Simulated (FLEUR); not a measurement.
# Magnetic state of TbMg from several starts, part 2 of 3

Aim: find out whether TbMg carries moments, and which collinear order costs least.

FLEUR MaX-R8.1; PBE with U = 4.3 eV, J = 0.7 eV on Tb f; all-electron FLAPW, Dirac cores, scalar-relativistic bands.

So far, largest spin moment in the muffin-tin sphere (μB): step 2 (start 1: ferro +) 6.33.

## (3) Run 2 (antiferro q=(1/2,1/2,1/2) +-)

Another pattern of signs weighs the neighbour shells otherwise.

This order needs a doubled cell of 4 atoms. The mesh is halved along the doubled vector, so that both cells sample the same points. The k list default-1 (kpts.xml, not shown) is a Γ-centred 3×6×6 mesh.

inp.xml reads:

```
<?xml version="1.0" encoding="UTF-8" standalone="no"?>
<fleurInput fleurInputVersion="0.39">
   <comment>
      TbMg
   </comment>
   <calculationSetup>
      <cutoffs Kmax="3.6" Gmax="10.8" GmaxXC="10.8" numbands="0"/>
      <scfLoop itmax="130" minDistance="0.0001" maxIterBroyd="15" imix="Anderson" alpha="0.05" precondParam="0.0" spinf="2.0" sdNocoIR="T"/>
      <coreElectrons ctail="T" frcor="F" kcrel="0" coretail_lmax="0"/>
      <xcFunctional name="pbe" relativisticCorrections="F"/>
      <magnetism jspins="2"/>
      <soc l_soc="F" theta="0.0" phi="0.0" spav="F"/>
      <expertModes spex="0" secvar="F"/>
      <geometryOptimization l_f="F" forcealpha="1.0" forcemix="BFGS" epsdisp="0.00001" epsforce="0.00001"/>
      <ldaU l_linMix="F" mixParam="0.05" spinf="1.0"/>
   </calculationSetup>
   <cell>
      <bzIntegration valenceElectrons="58.0" mode="hist" fermiSmearingEnergy="0.00183747">
         <kPointListSelection listName="default-1"/>
         <xi:include xmlns:xi="http://www.w3.org/2001/XInclude" href="kpts.xml"> </xi:include>
      </bzIntegration>
      <xi:include xmlns:xi="http://www.w3.org/2001/XInclude" href="sym.xml"> </xi:include>
      <bulkLattice scale="1.0">
         <bravaisMatrix>
            <row-1>   14.2787705974775996     0.0000000000000000     0.0000000000000000</row-1>
            <row-2>    7.1393852987387998     7.1393852987387998     0.0000000000000000</row-2>
            <row-3>    7.1393852987387998     0.0000000000000000     7.1393852987387998</row-3>
         </bravaisMatrix>
      </bulkLattice>
   </cell>
   <atomSpecies>
      <species name="Terbium (T6.001" element="Tb" atomicNumber="65">
         <mtSphere radius="2.8" gridPoints="925" logIncrement="0.014"/>
         <atomicCutoffs lmax="10" lnonsphr="8"/>
         <electronConfig flipSpins="F">
            <coreConfig>(1s1/2) (2s1/2) (2p1/2) (2p3/2) (3s1/2) (3p1/2) (3p3/2) (4s1/2) (3d3/2) (3d5/2) (4p1/2) (4p3/2) (4d3/2) (4d5/2)</coreConfig>
            <valenceConfig>(5s1/2) (5p1/2) (5p3/2) (6s1/2) (4f5/2) (4f7/2)</valenceConfig>
            <stateOccupation state="(4f5/2)" spinUp="3.0" spinDown="0.8571428571429"/>
            <stateOccupation state="(4f7/2)" spinUp="4.0" spinDown="1.1428571428571"/>
         </electronConfig>
         <energyParameters s="6" p="6" d="5" f="4"/>
         <ldaU l="3" U="4.3" J="0.7" l_amf="F"/>
         <lo type="SCLO" l="0" n="5" eDeriv="0"/>
         <lo type="SCLO" l="1" n="5" eDeriv="0"/>
      </species>
      <species name="Terbium (T-6.001" element="Tb" atomicNumber="65">
         <mtSphere radius="2.8" gridPoints="925" logIncrement="0.014"/>
         <atomicCutoffs lmax="10" lnonsphr="8"/>
         <electronConfig flipSpins="F">
            <coreConfig>(1s1/2) (2s1/2) (2p1/2) (2p3/2) (3s1/2) (3p1/2) (3p3/2) (4s1/2) (3d3/2) (3d5/2) (4p1/2) (4p3/2) (4d3/2) (4d5/2)</coreConfig>
            <valenceConfig>(5s1/2) (5p1/2) (5p3/2) (6s1/2) (4f5/2) (4f7/2)</valenceConfig>
            <stateOccupation state="(4f5/2)" spinUp="0.8571428571429" spinDown="3.0"/>
            <stateOccupation state="(4f7/2)" spinUp="1.1428571428571" spinDown="4.0"/>
         </electronConfig>
         <energyParameters s="6" p="6" d="5" f="4"/>
         <ldaU l="3" U="4.3" J="0.7" l_amf="F"/>
         <lo type="SCLO" l="0" n="5" eDeriv="0"/>
         <lo type="SCLO" l="1" n="5" eDeriv="0"/>
      </species>
      <species name="Magnesium (Mg)" element="Mg" atomicNumber="12">
         <mtSphere radius="2.8" gridPoints="925" logIncrement="0.013"/>
         <atomicCutoffs lmax="10" lnonsphr="8"/>
         <electronConfig flipSpins="F">
            <coreConfig>(1s1/2)</coreConfig>
            <valenceConfig>(2s1/2) (2p1/2) (2p3/2) (3s1/2)</valenceConfig>
         </electronConfig>
         <energyParameters s="3" p="3" d="3" f="4"/>
         <lo type="SCLO" l="0" n="2" eDeriv="0"/>
         <lo type="SCLO" l="1" n="2" eDeriv="0"/>
      </species>
   </atomSpecies>
   <atomGroups>
      <atomGroup species="Terbium (T6.001">
         <relPos label="                   1">1.000/2.000 1.000/2.000 1.000/2.000</relPos>
         <force calculate="T" relaxXYZ="TTT"/>
      </atomGroup>
      <atomGroup species="Terbium (T-6.001">
         <relPos label="                   2">.0000000000 1.000/2.000 1.000/2.000</relPos>
         <force calculate="T" relaxXYZ="TTT"/>
      </atomGroup>
      <atomGroup species="Magnesium (Mg)">
         <relPos label="                   3">-1.000/4.000 .0000000000 .0000000000</relPos>
         <relPos label="                   4">1.000/4.000 .0000000000 .0000000000</relPos>
         <force calculate="T" relaxXYZ="TTT"/>
      </atomGroup>
   </atomGroups>
   <output dos="F" band="F" slice="F">
      <bandDOS minEnergy="-.5*Htr" maxEnergy="0.5*Htr" sigma="0.015" storeEVData="T"/>
      <plotting iplot="0" polar="F">
         <plot TwoD="T" vec1="  1.0  0.0  0.0" vec2="  0.0  1.0  0.0" vec3="  0.0  0.0  1.0" zero="  0.0  0.0  0.0" file="plot"/>
      </plotting>
      <moessbauerParams electricFieldGradient="F" isomerShift="F" coreHyperfine="F" valenceHyperfine="F"/>
   </output>
</fleurInput>
```

crystal.txt reads:

```
TbMg
&input film=F cartesian=F /
7.55600000000  0.00000000000  0.00000000000
3.77800000000  3.77800000000  0.00000000000
3.77800000000  0.00000000000  3.77800000000
1.8897261246
1.0 1.0 1.0

4
65 0.75000000000  0.50000000000  0.50000000000 : 6.001
65 0.25000000000  0.50000000000  0.50000000000 : -6.001
12 0.00000000000  0.00000000000  0.00000000000
12 0.50000000000  0.00000000000  0.00000000000

&kpt div1=3 div2=6 div3=6 gamma=T /
```

Run with:

```sh
$ OMP_NUM_THREADS=1 inpgen -f crystal.txt > inpgen.log  # inp.xml is then edited as shown
$ OMP_NUM_THREADS=1 mpirun -n 4 fleur_MPI > fleur.log
```

Output:

```text
[banner, memory and clock lines left out]
Welcome to FLEUR        (www.flapw.de)
      MaX-Release 8.1          (www.max-centre.eu)

 ========== k-point set info ==========
 Selected k-point list: default-1
 k-point list type: mesh
 3 x 6 x 6
 Number of k points: 20

 ------------Calculation Setup---------------------------
 Number of PE/node        :            4
 Number of OMP-threads    :            1
 k-points in parallel     :            4
 pe's per k-point         :            1
 No of k-point loops      :            5
 Eigenvalue solver        :       lapack
 Number of basis functions:          612
 Approximate size of matrices (H+S) per k-point:         0.006 GB
 Iteration:     1   Distance:      44.05981604 me/bohr^3
 Iteration:     2   Distance:      41.75603066 me/bohr^3
 Iteration:     3   Distance:     113.30384900 me/bohr^3
 Iteration:     4   Distance:      68.58322697 me/bohr^3
 Iteration:     5   Distance:      49.26126483 me/bohr^3
 Iteration:     6   Distance:      30.29975595 me/bohr^3
 Iteration:     7   Distance:      64.28265119 me/bohr^3
 Iteration:     8   Distance:      49.48594311 me/bohr^3
 Iteration:     9   Distance:      10.62811272 me/bohr^3
 Iteration:    10   Distance:      10.26309478 me/bohr^3
[... 11 iterations left out ...]
 Iteration:    22   Distance:       0.10618915 me/bohr^3
 Iteration:    23   Distance:       0.09727838 me/bohr^3
 Iteration:    24   Distance:       0.07101708 me/bohr^3
 Iteration:    25   Distance:       0.04022936 me/bohr^3
 Iteration:    26   Distance:       0.03657435 me/bohr^3
 Iteration:    27   Distance:       0.00240392 me/bohr^3
 Iteration:    28   Distance:       0.00233631 me/bohr^3
 Iteration:    29   Distance:       0.00176573 me/bohr^3
 Iteration:    30   Distance:       0.00023019 me/bohr^3
 Iteration:    31   Distance:       0.00009161 me/bohr^3

 ********************************************************************
 Run finished successfully
 Stop message:
   all done
 ********************************************************************

--- out.xml (last complete iteration) ---
<iteration numberForCurrentRun="   31" overallNumber="   31">
         [... left out ...]
         <bandgap value="0.1377637026" units="eV"/>
         <sumValenceSingleParticleEnergies value="-37.6772636836" units="Htr"/>
         <FermiEnergy value="0.2263440173" units="Htr"/>
         <valenceDensity>
            <mtCharges spin="1">
               <mtCharge atomType="1" total="11.5861262" s="1.1173287" p="2.9859234" d="0.5163749" f="6.9663175"/>
               <mtCharge atomType="2" total="5.4138584" s="1.0963146" p="2.9702400" d="0.3292251" f="1.0178706"/>
               <mtCharge atomType="3" total="4.6399572" s="1.3286567" p="3.2706176" d="0.0370019" f="0.0025393"/>
            </mtCharges>
            <mtCharges spin="2">
               <mtCharge atomType="1" total="5.4138563" s="1.0963145" p="2.9702399" d="0.3292242" f="1.0178696"/>
               <mtCharge atomType="2" total="11.5861280" s="1.1173288" p="2.9859235" d="0.5163764" f="6.9663176"/>
               <mtCharge atomType="3" total="4.6399571" s="1.3286567" p="3.2706175" d="0.0370019" f="0.0025393"/>
            </mtCharges>
            <spinDependentCharge spin="1" total="29.0000005" interstitial="2.7201015" mtSpheres="26.2798990"/>
            <spinDependentCharge spin="2" total="28.9999995" interstitial="2.7201010" mtSpheres="26.2798985"/>
            <totalCharge value="58.0000000000"/>
         </valenceDensity>
         [... left out ...]
         <magneticMomentsInMTSpheres units="muBohr">
            <globalMagMoment atomType="1" vec="0.00000   0.00000   6.17227"/>
            <localMagMoment atomType="1" vec="0.00000   0.00000   6.17227"/>
            <globalMagMoment atomType="2" vec="0.00000   0.00000  -6.17227"/>
            <localMagMoment atomType="2" vec="0.00000   0.00000  -6.17227"/>
            <globalMagMoment atomType="3" vec="0.00000   0.00000   0.00000"/>
            <localMagMoment atomType="3" vec="0.00000   0.00000   0.00000"/>
         </magneticMomentsInMTSpheres>
         [... left out ...]
         <totalEnergy value="   -23838.8839488809" units="Htr">
            <sumOfEigenvalues value="   -14638.1547058753">
               <coreElectrons value="-14600.4774421916"/>
               <valenceElectrons value="-37.6772636836"/>
            </sumOfEigenvalues>
            <densityCoulombPotentialIntegral value="-39959.2593819092"/>
            <densityEffectivePotentialIntegral value="-40674.6704828702"/>
            <chargeDenXCDenIntegral value="-547.7100381984"/>
            <FockExchangeEnergyValence value="0.0000000000"/>
            <FockExchangeEnergyCore value="0.0000000000"/>
         [... left out ...]
            <dftUCorrection value="-1.0463789697"/>
            <tkbTimesEntropy value="0.0009746288"/>
            <freeEnergy value="-23838.8849235096"/>
            <extrapolationTo0K value="-23838.8844361953"/>
         </totalEnergy>
         [... left out ...]
         <ldaUDensityMatrixConvergence>
            <distance spin="1" distance="0.000004"/>
            <distance spin="2" distance="0.000003"/>
         </ldaUDensityMatrixConvergence>
         <densityConvergence units="me/bohr^3">
            <chargeDensity spin="1" distance="0.0000497106"/>
            <chargeDensity spin="2" distance="0.0000464872"/>
            <overallChargeDensity distance="0.0000916098"/>
            <spinDensity distance="0.0000295303"/>
         </densityConvergence>
      </iteration>
```

Run time: 76 s. Hardware: 4 MPI ranks of Intel Xeon Platinum 8375C at 2.90GHz (Ice Lake), shared host; peak memory 0.39 GiB; 5.1 min of CPU time.

Spin moment in the muffin-tin sphere by atom:

```
atom  spin moment in the muffin-tin sphere (μB)
 Tb1                                       6.17
 Tb2                                      -6.17
 Mg3                                       0.00
 Mg4                                       0.00
```

Read from the output:

```
free energy                                                       : -648689.1053 eV
program's band gap on this mesh (in a metal only a level spacing) : 0.1378 eV
magnetization                                                     : 0 μB
final state                                                       : antiferromagnetic
```

It lies 50.1 meV a seeded atom over the first start, and its largest moment is 6.17 μB against 6.33 μB.

## (4) Run 3 (antiferro q=(0,1/2,1/2) +-)

Another pattern of signs weighs the neighbour shells otherwise.

This order needs a doubled cell of 4 atoms. The mesh is halved along the doubled vector, so that both cells sample the same points. The k list default-1 (kpts.xml, not shown) is a Γ-centred 6×3×6 mesh.

Edit inp.xml of step 3 so:

```diff
@@ -24,5 +24,5 @@
          <bravaisMatrix>
-            <row-1>   14.2787705974775996     0.0000000000000000     0.0000000000000000</row-1>
-            <row-2>    7.1393852987387998     7.1393852987387998     0.0000000000000000</row-2>
-            <row-3>    7.1393852987387998     0.0000000000000000     7.1393852987387998</row-3>
+            <row-1>    7.1393852987387998     0.0000000000000000     0.0000000000000000</row-1>
+            <row-2>    0.0000000000000000    14.2787705974775996     0.0000000000000000</row-2>
+            <row-3>    0.0000000000000000     7.1393852987387998     7.1393852987387998</row-3>
          </bravaisMatrix>
@@ -73,3 +73,3 @@
       <atomGroup species="Terbium (T6.001">
-         <relPos label="                   1">1.000/2.000 1.000/2.000 1.000/2.000</relPos>
+         <relPos label="                   1">1.000/2.000 .0000000000 1.000/2.000</relPos>
          <force calculate="T" relaxXYZ="TTT"/>
@@ -77,3 +77,3 @@
       <atomGroup species="Terbium (T-6.001">
-         <relPos label="                   2">.0000000000 1.000/2.000 1.000/2.000</relPos>
+         <relPos label="                   2">1.000/2.000 1.000/2.000 1.000/2.000</relPos>
          <force calculate="T" relaxXYZ="TTT"/>
@@ -81,4 +81,4 @@
       <atomGroup species="Magnesium (Mg)">
-         <relPos label="                   3">-1.000/4.000 .0000000000 .0000000000</relPos>
-         <relPos label="                   4">1.000/4.000 .0000000000 .0000000000</relPos>
+         <relPos label="                   3">.0000000000 .0000000000 .0000000000</relPos>
+         <relPos label="                   4">.0000000000 1.000/2.000 .0000000000</relPos>
          <force calculate="T" relaxXYZ="TTT"/>
```

crystal.txt reads:

```
TbMg
&input film=F cartesian=F /
3.77800000000  0.00000000000  0.00000000000
0.00000000000  7.55600000000  0.00000000000
0.00000000000  3.77800000000  3.77800000000
1.8897261246
1.0 1.0 1.0

4
65 0.50000000000  0.00000000000  0.50000000000 : 6.001
65 0.50000000000  0.50000000000  0.50000000000 : -6.001
12 0.00000000000  0.00000000000  0.00000000000
12 0.00000000000  0.50000000000  0.00000000000

&kpt div1=6 div2=3 div3=6 gamma=T /
```

Output:

```text
[banner, memory and clock lines left out]
Welcome to FLEUR        (www.flapw.de)
      MaX-Release 8.1          (www.max-centre.eu)

 ========== k-point set info ==========
 Selected k-point list: default-1
 k-point list type: mesh
 6 x 3 x 6
 Number of k points: 32

 [... set-up left out ...]
 Iteration:     1   Distance:      44.05357271 me/bohr^3
 Iteration:     2   Distance:      41.69862650 me/bohr^3
 Iteration:     3   Distance:     111.78954381 me/bohr^3
 Iteration:     4   Distance:      68.62179921 me/bohr^3
 Iteration:     5   Distance:      49.89861547 me/bohr^3
[...]
[... left out ...]
            <freeEnergy value="-23838.8862037208"/>
            <extrapolationTo0K value="-23838.8854929435"/>
         </totalEnergy>
         [... left out ...]
         <ldaUDensityMatrixConvergence>
            <distance spin="1" distance="0.000002"/>
            <distance spin="2" distance="0.000002"/>
         </ldaUDensityMatrixConvergence>
         <densityConvergence units="me/bohr^3">
            <chargeDensity spin="1" distance="0.0000449418"/>
            <chargeDensity spin="2" distance="0.0000405756"/>
            <overallChargeDensity distance="0.0000330144"/>
            <spinDensity distance="0.0000790085"/>
         </densityConvergence>
      </iteration>
```

Elapsed: 2.1 min, on 4 MPI ranks; peak memory 0.45 GiB.

Spin moment in the muffin-tin sphere by atom:

```
atom  spin moment in the muffin-tin sphere (μB)
 Tb1                                       6.26
 Tb2                                      -6.26
 Mg3                                       0.00
 Mg4                                       0.00
```

Numbers from this step:

```yaml
free_energy: -648689.1402 eV
program_s_band_gap_on_this_mesh_in_a_metal_only_a_level_spacing: 3.30e-5 eV
magnetization: 0 μB
final_state: antiferromagnetic
```

It lies 32.7 meV a seeded atom over the first start, and its largest moment is 6.26 μB against 6.33 μB.

## (5) The states side by side

Free energies are divided by the number of seeded atoms, so that cells of unlike size compare. Wavevectors q in the names are fractions of the primitive cell's reciprocal vectors.

Orders:

```
                       start        final state  typed order kept  energy over the lowest (meV a seeded atom)  largest sphere moment (μB)  net moment (μB a primitive cell)  mesh matched  CPU time (s)
                     ferro +      ferromagnetic               yes                                           0                       6.328                             6.756           yes         105.6
antiferro q=(1/2,1/2,1/2) +-  antiferromagnetic               yes                                       50.08                       6.172                                 0           yes         303.6
  antiferro q=(0,1/2,1/2) +-  antiferromagnetic               yes                                       32.66                       6.264                                 0           yes         507.5
```

[end of part 2 of 3]

[Logs and program files are shortened in this print: banners, set-up blocks, solver, clock and traceback lines can be left out without a mark of their own.]

[Logs are printed without paths, hosts, clocks, repeated set-up lines and the standing remarks that a program may print on its own settings, such as how far it seeks lower states.]

[Hosts, paths, dates, database ids (printed as entryN), source tags and the programs' standing remarks are cut or masked in the printed files.]

[Where a cell is said to come from a database of computed structures, the database is the Materials Project.]
